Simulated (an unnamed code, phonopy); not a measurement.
# Quasi-harmonic thermodynamics of CdO (Monteponite, Fm-3m), part 3 of 4

Aim: the lattice, expansion, heat capacity and bulk modulus of CdO (Monteponite) as it warms.

Experimental results on record:
- heat capacity C_P per formula unit 43.7 J/mol/K near room temperature (given in “High-Throughput Prediction of Finite-Temperature Properties using the Quasi-Harmonic Approximation”, 2016, arXiv:1603.06924)

unnamed code; DFT PBEsol, scalar-relativistic, plane waves, PAW.

So far, principal linear expansion coefficients at 298 K (× 1e-6/K): step 5 (phonons on strained cells, cutoff 487.2 eV, k-mesh 16×16×16) 15.3.

## 6. Quasi-harmonic fit by phonopy

This step: DFT PBEsol, scalar-relativistic, plane waves, PAW (phonopy 4.10.0).

This step gave:

```
volume expansion coefficient at 300 K : 45.25 1e-6/K
isothermal bulk modulus at 300 K      : 131.7 GPa
C_P at 300 K                          : 23.44 J/mol-atom/K
Grüneisen parameter at 300 K          : 2.07
```

Energy (each curve on its own zero) against volume; values in meV/atom:

```
volume (Å³/atom)  static  F at 0 K  F at 300 K  F at 1200 K
          12.899       0      4.73        10.8         39.7
          13.094    1.33      4.78        9.46         31.4
          13.335    6.37      8.25        11.1         24.1
          13.559    14.0      14.5        15.5         19.7
          13.787    24.5      23.5        22.5         17.3
          14.018    37.6      35.2        31.9         16.2
          14.129    44.8      41.6        37.1         16.3
          14.240    52.4      48.5        42.7         16.4
```

Phonopy-qha, vinet fit of F(V) at each temperature. Qha vinet, by row:

```
T (K)  fitted volume (Å³/atom)  alpha_V (1e-6/K)  B_T (GPa)  C_P (J/mol-atom/K)  Grueneisen
  100                       13             22.03      140.2               13.22       1.808
  150                    13.02              31.9      138.5               18.04       1.938
  200                    13.05             38.15      136.5               20.78       2.005
  250                    13.07             42.24      134.2                22.4       2.043
  300                     13.1             45.25      131.7               23.44        2.07
  350                    13.13             47.72      129.1               24.18       2.092
  400                    13.16             49.98      126.2               24.75       2.113
  450                     13.2             52.18      123.2               25.21       2.134
  500                    13.23             54.44        120               25.63       2.157
  550                    13.27             56.85      116.5               26.01       2.181
  600                    13.31             59.48      112.9               26.39       2.207
  650                    13.35             62.41      109.1               26.78       2.236
  700                    13.39             65.72        105                27.2       2.268
  750                    13.44             69.51      100.7               27.65       2.303
  800                    13.48             73.92      96.18               28.16       2.343
  850                    13.54             79.12      91.36               28.75       2.387
  900                    13.59             85.33      86.25               29.45       2.437
  950                    13.65             92.88      80.82                30.3       2.494
 1000                    13.72             102.2      75.05               31.36       2.559
 1050                    13.79             114.1      68.92               32.72       2.635
 1100                    13.88             129.6      62.38               34.52       2.723
 1150                    13.97             150.6      55.41               37.01       2.828
```

Volume expansion coefficient against temperature; values in 1e-6/K:

```
temperature (K)  phonopy-qha, Vinet  unnamed's own study
            100                22.0                22.7
            150                31.9                32.6
            200                38.1                38.8
            250                42.2                42.9
            300                45.2                45.9
            350                47.7                48.4
            400                50.0                50.6
            450                52.2                52.7
            500                54.4                54.8
            550                56.9                57.0
            600                59.5                59.4
            650                62.4                62.1
            700                65.7                65.0
            750                69.5                68.4
            800                73.9                72.4
            850                79.1                77.2
            900                85.3                83.2
            950                92.9                90.8
           1000                 102                 101
           1050                 114                 116
           1100                 130                 141
           1150                 151                 190
```

The fit gives a volume expansion of 45.2 × 10⁻⁶/K at 300 K, against 45.8 at 298 K from the study itself, whose static fit uses more cells.

## 7. Phonons on strained cells, k-mesh 12×12×12, q-mesh 4×4×4

Thermal expansion follows from how the free energy of the vibrations (and of the electrons in a metal) changes with strain, so the program makes strained cells, their phonons and a fit in one run.

This step: DFT PBEsol, scalar-relativistic, plane waves, PAW (unnamed code).

input.yaml reads:

```yaml
crystal:
  lattice:
    - [0.0, 2.3450557353, 2.3450557353]
    - [2.3450557353, 0.0, 2.3450557353]
    - [2.3450557353, 2.3450557353, 0.0]
  atoms:
    - { symbol: Cd, position: [0.0, 0.0, 0.0] }
    - { symbol: O, position: [0.5, 0.5, 0.5] }
kpoints:
  mp_grid: { grid: [12, 12, 12] }
hamiltonian:
  xc: pbesol
scf:
  occupations: { method: methfessel_paxton, width: 0.2 }
  lower_state_search: "off"
output:
  eigenvalues: true
phonons:
  method: dfpt
  qmesh: [4, 4, 4]
  temperatures: { t_max: 1200.0, t_step: 50 }
  thermal_expansion: {}
```

Launch:

```console
dft run input.yaml --threads 8 --pin off --max-ram 16384MiB --backend cpu --events-out ev --progress --plain --runs-dir out
```

Numbers of over 12 decimals in the logs are rounded to 6 here.

Output:

```text
[...]
Crystal: 2 atoms, lattice volume = 25.792 Å³
Basis set: ecut = 487.2 eV, 609 PW (Γ), exchange–correlation on 48×48×48 points (8 copies of the dense FFT grid, shifted against one another)
Bands: 17, of which v1, the nominal top of the filled ones, is band 13 counted from 1 (12 counted from 0)
Symmetry: 48 space group operations
[...]
k-points: 72 of 1728
[...]
SCF iter   1: F=—  HF=-8744.505162 eV  |F-HF|=—  |Δ(HF+E_count)|=         —  Δρ=1.60e-2  dr2=5.62e-2  ethr=1.77e-3  ⟨swp⟩=4.2  Hψ=5176  notcnv=0
[...]
SCF iter   7: F=-8744.490700 eV  HF=-8744.490700 eV  |F-HF|=1.82e-12  |Δ(HF+E_count)|=  5.11e-10  S|Δr|=    0.00e0  Δρ=9.22e-8  dr2=8.40e-13  ethr=1.00e-12  ⟨swp⟩=5.1  Hψ=5037  notcnv=0
SCF 1 converged in 7 iterations: F = -8744.490700 eV  dr2 = 8.40e-13
[...]
relax step   1: F+E_penalty+E_count = -8744.49069958 eV  Δ(F+E_penalty+E_count) = +0.000e0 eV  max|allowed force component| = 1.006e-29 eV/Å  Δτ_max = 0.0000 Å  (7 SCF iters, accepted)
SCF converged after 7 iterations
[...]
Free energy (F): -8744.490700 eV
[...]
Internal energy: -8744.493225 eV  (E = F + TS)
E sigma→0 (E₀):  -8744.491331 eV
Entropy (-TS):   0.002526 eV (1.263 meV/atom)
Fermi energy:    12.724616 eV
[...]
--- Stress (GPa, compression-positive) ---
       -0.013246       0.000000      -0.000000
        0.000000      -0.013246       0.000000
       -0.000000       0.000000      -0.013246
  P = ⅓ Tr σ = -0.0132 GPa (-0.132 kbar)
--- Band table (eV; the first three rows and the last of 72) ---
  k-point 0: bands = [... 9 lower, 6.2918, 11.2395, 11.2395, 11.2395, 12.1515, 26.9551, 29.5797, 29.5797]
  k-point 1: bands = [... 9 lower, 6.2384, 10.5292, 11.3432, 11.3432, 12.9639, 26.2584, 28.8628, 28.9683]
  k-point 2: bands = [... 9 lower, 6.2013, 9.6964, 11.6167, 11.6167, 14.1151, 24.5401, 27.7231, 27.7231]
  k-point 71: bands = [... 9 lower, 6.9110, 9.5900, 9.5900, 10.7403, 18.6222, 21.4596, 21.4596, 23.3163]
── thermal expansion: 3 new cells, 3 in all ──
thermal expansion: relaxation of cell 2
thermal expansion: relaxation of cell 3
── thermal expansion: 2 new cells, 5 in all ──
thermal expansion: relaxation of cell 4
thermal expansion: electrons of cell 4
thermal expansion: phonons of cell 4
thermal expansion: relaxation of cell 5
thermal expansion: electrons of cell 1
thermal expansion: electrons of cell 2
thermal expansion: electrons of cell 3
thermal expansion: electrons of cell 5
thermal expansion: phonons of cell 5
── thermal expansion: 7 new cells, 12 in all ──
thermal expansion: relaxation of cell 6
thermal expansion: relaxation of cell 7
thermal expansion: relaxation of cell 8
thermal expansion: relaxation of cell 9
thermal expansion: relaxation of cell 10
thermal expansion: relaxation of cell 11
thermal expansion: relaxation of cell 12
thermal expansion: electrons of cell 6
thermal expansion: electrons of cell 7
thermal expansion: electrons of cell 8
thermal expansion: electrons of cell 9
thermal expansion: electrons of cell 10
thermal expansion: electrons of cell 11
thermal expansion: electrons of cell 12
thermal expansion: phonons of cell 6
thermal expansion: phonons of cell 7
thermal expansion: phonons of cell 8
thermal expansion: phonons of cell 9
--- Relaxed structure (1 steps of the walk, 1 accepted, 0 SCFs on fresh bases) ---
  F+E_penalty+E_count = -8744.49069958 eV   max|allowed force component| = 1.006e-29 eV/Å
  atoms:
    - { symbol: Cd, position: [0.0, 0.0, 0.0] }
    - { symbol: O, position: [0.5, 0.5, 0.5] }
--- Thermal expansion: 12 cells in 3 rounds, 0 GPa ---
  no lower state was looked for at cell 4: scf.lower_state_search: off
  without vibrations: a 3.31642, b 3.31642, c 3.31642 Å, V 25.7924 Å³, B 145.23 GPa
  at 0 K: a 3.32448, b 3.32448, c 3.32448 Å, V 25.9809 Å³, B 141.19 GPa
  zero-point expansion: a +0.243, b +0.243, c +0.243, V +0.731 %
[...]
0.00    3.32448    3.32448    3.32448    25.9809 |    0.00    0.00    0.00    0.00 |   26.90 |     0.000     0.000 |   141.19   141.19
   150.00    3.32697    3.32697    3.32697    26.0395 |   10.52   10.52   10.52   31.57 |   39.02 |    35.383    35.060 |   137.81   139.07
   298.15    3.33341    3.33341    3.33341    26.1909 |   14.81   14.81   14.81   44.44 |       - |    46.270    45.052 |   131.12   134.66
   400.00    3.33872    3.33872    3.33872    26.3163 |   16.37   16.37   16.37   49.10 |   46.98 |    49.089    47.163 |   126.01   131.16
   550.00    3.34743    3.34743    3.34743    26.5229 |   18.41   18.41   18.41   55.23 |   50.33 |    51.678    48.525 |   117.68   125.33
   700.00    3.35727    3.35727    3.35727    26.7574 |   20.81   20.81   20.81   62.44 |   53.82 |    53.908    49.159 |   108.01   118.44
   850.00    3.36857    3.36857    3.36857    27.0285 |   24.24   24.24   24.24   72.72 |   57.95 |    56.565    49.522 |    96.26   109.95
  1000.00    3.38217    3.38217    3.38217    27.3573 |   30.13   30.13   30.13   90.39 |   63.45 |    60.684    49.767 |    81.10    98.89
  1150.00    3.40043    3.40043    3.40043    27.8028 |   44.28   44.28   44.28  132.83 |   72.24 |    70.051    49.961 |    59.13    82.91
  1200.00    3.40885    3.40885    3.40885    28.0097 |   55.89   55.89   55.89  167.67 |   77.00 |    77.636    50.022 |    48.53    75.32
[...]
vibrations' free energy: its fit leaves 0.0013 meV an atom at the most
[...]
free energies summed between the sampled wave vectors
[...]
the FFT grids of the static calculations differ: 24 × 24 × 24, 25 × 25 × 25
```

Wall time 14 min (8 threads of Arm Neoverse V1, shared host); peak memory 2.2 GiB.

This step gave:

| Quantity | Value |
| --- | --- |
| pressure | -0.01325 GPa |
| volume expansion coefficient at 298 K | 44.44 1e-6/K |
| C_P at 298 K | 23.14 J/mol-atom/K |
| entropy at 298 K | 29.57 J/mol-atom/K |
| isothermal bulk modulus at 298 K | 131.1 GPa |
| Grüneisen parameter at 298 K | 2.040 |
| principal linear expansion coefficients at 298 K | 14.81, 14.81, 14.81 1e-6/K |

Strained cells of the study; zero-point energy where phonons were solved; the pressures are stresses at a fixed cutoff and can carry an offset from the finite basis. Expansion cells, by row:

```
cell  |a| (Å)  |b| (Å)  |c| (Å)  V (Å³/atom)  E - E_lowest (meV/atom)  pressure, compression positive (GPa)  gap (eV)  zero-point energy (meV/atom)
   1    3.316    3.316    3.316         12.9                        0                                -0.047         -                             -
   2    3.343    3.343    3.343        13.21                    3.297                                -3.325         -                             -
   3     3.29     3.29     3.29        12.59                    3.397                                 3.629         -                             -
   4    3.317    3.317    3.317         12.9                    0.001                                -0.073         -                         40.55
   5    3.333    3.333    3.333        13.09                    1.342                                -2.168         -                         39.29
   6    3.353    3.353    3.353        13.33                    6.115                                -4.441         -                         37.81
   7    3.371    3.371    3.371        13.54                    13.47                                -6.374         -                         36.43
   8    3.389    3.389    3.389        13.77                    23.53                                -8.152         -                         35.03
   9    3.408    3.408    3.408        13.99                    36.15                                -9.784         -                         33.62
  10    3.284    3.284    3.284        12.52                    5.292                                 4.592         -                             -
  11      3.3      3.3      3.3        12.71                    1.283                                 2.177         -                             -
  12    3.435    3.435    3.435        14.33                    59.09                                -11.93         -                             -
```

Quasi-harmonic; a, b, c are the run's own cell vectors. Expansion, by row:

```
T (K)  a (Å)  b (Å)  c (Å)  alpha (deg)  beta (deg)  gamma (deg)  cell volume (Å³/cell)  alpha_a (1e-6/K)  alpha_b (1e-6/K)  alpha_c (1e-6/K)  alpha_V (1e-6/K)  C_P (J/mol-atom/K)  C_V (J/mol-atom/K)  S (J/mol-atom/K)  B_T (GPa)  B_S (GPa)  Grueneisen  extrapolation  fit error (1e-6/K)
    0  3.324  3.324  3.324           60          60           60                  25.98                 0                 0                 0                 0                   0                   0                 0      141.2      141.2           -              0                   0
   50  3.325  3.325  3.325           60          60           60                  25.98              2.75              2.75              2.75              8.25               5.808               5.804             2.636      140.9        141       1.568              0                   0
  100  3.325  3.325  3.325           60          60           60                     26              7.32              7.32              7.32             21.95               13.12               13.07             9.083      139.7      140.2       1.837              0                0.01
  150  3.327  3.327  3.327           60          60           60                  26.04             10.52             10.52             10.52             31.57               17.69               17.53             15.35      137.8      139.1       1.946              0                0.02
  200  3.329  3.329  3.329           60          60           60                  26.08             12.52             12.52             12.52             37.57                20.4                20.1             20.84      135.7      137.7       1.991              0                0.03
  250  3.331  3.331  3.331           60          60           60                  26.14             13.86             13.86             13.86             41.57               22.07               21.62             25.59      133.4      136.2       2.019              0                0.03
298.1  3.333  3.333  3.333           60          60           60                  26.19             14.81             14.81             14.81             44.44               23.14               22.53             29.57      131.1      134.7        2.04              0                0.03
  300  3.333  3.333  3.333           60          60           60                  26.19             14.84             14.84             14.84             44.53               23.17               22.55             29.71        131      134.6       2.041              0                0.03
  350  3.336  3.336  3.336           60          60           60                  26.25             15.65             15.65             15.65             46.95               23.95               23.16             33.35      128.6      132.9        2.06              0                0.03
  400  3.339  3.339  3.339           60          60           60                  26.32             16.37             16.37             16.37              49.1               24.54               23.58             36.59        126      131.2       2.079              0                0.02
  450  3.342  3.342  3.342           60          60           60                  26.38             17.04             17.04             17.04             51.13               25.03               23.88             39.51      123.4      129.3       2.098              0                0.02
  500  3.344  3.344  3.344           60          60           60                  26.45             17.72             17.72             17.72             53.15               25.45                24.1             42.16      120.6      127.4       2.118              0                0.03
  550  3.347  3.347  3.347           60          60           60                  26.52             18.41             18.41             18.41             55.23               25.84               24.26             44.61      117.7      125.3       2.139              0                0.05
  600  3.351  3.351  3.351           60          60           60                   26.6             19.14             19.14             19.14             57.43               26.21               24.39             46.87      114.6      123.2       2.161              0                0.07
  650  3.354  3.354  3.354           60          60           60                  26.68             19.94             19.94             19.94             59.81               26.58                24.5             48.99      111.4      120.9       2.185              0                0.09
  700  3.357  3.357  3.357           60          60           60                  26.76             20.81             20.81             20.81             62.44               26.95               24.58             50.97        108      118.4        2.21              0                 0.1
  750  3.361  3.361  3.361           60          60           60                  26.84              21.8              21.8              21.8             65.39               27.36               24.65             52.84      104.4      115.8       2.238              0                0.09
  800  3.365  3.365  3.365           60          60           60                  26.93             22.93             22.93             22.93             68.78               27.79               24.71             54.62      100.5        113       2.268              0                0.08
  850  3.369  3.369  3.369           60          60           60                  27.03             24.24             24.24             24.24             72.72               28.28               24.76             56.32      96.26        110       2.301              0                0.04
  900  3.373  3.373  3.373           60          60           60                  27.13             25.81             25.81             25.81             77.43               28.85               24.81             57.95      91.69      106.6       2.338              0                0.13
  950  3.377  3.377  3.377           60          60           60                  27.24             27.72             27.72             27.72             83.16               29.52               24.85             59.53      86.67        103       2.379              0                0.31
 1000  3.382  3.382  3.382           60          60           60                  27.36             30.13             30.13             30.13             90.39               30.34               24.88             61.06       81.1      98.89       2.427              0                0.56
 1050  3.388  3.388  3.388           60          60           60                  27.49             33.29             33.29             33.29             99.86                31.4               24.92             62.57      74.84      94.32       2.482              0                0.74
 1100  3.394  3.394  3.394           60          60           60                  27.63             37.66             37.66             37.66               113               32.85               24.95             64.06      67.64      89.08       2.549              0                0.35
 1150    3.4    3.4    3.4           60          60           60                   27.8             44.28             44.28             44.28             132.8               35.02               24.98             65.57      59.13      82.91       2.632              0                3.84
 1200  3.409  3.409  3.409           60          60           60                  28.01             55.89             55.89             55.89             167.7               38.82               25.01             67.13      48.53      75.32       2.744           0.01               29.99
```

[end of part 3 of 4]

[Logs are printed without paths, hosts, clocks, repeated set-up lines and the standing remarks that a program may print on its own settings, such as how far it seeks lower states.]

[Hosts, paths, dates, database ids (printed as entryN), source tags and the programs' standing remarks are cut or masked in the printed files.]

[A step with changed settings may run another functional than the one named; its input shows which.]

[Pressures of single members of a volume series are the stress at the run's cutoff; with an incomplete basis they can lie off −dE/dV of the same runs, and they are not shown converged.]
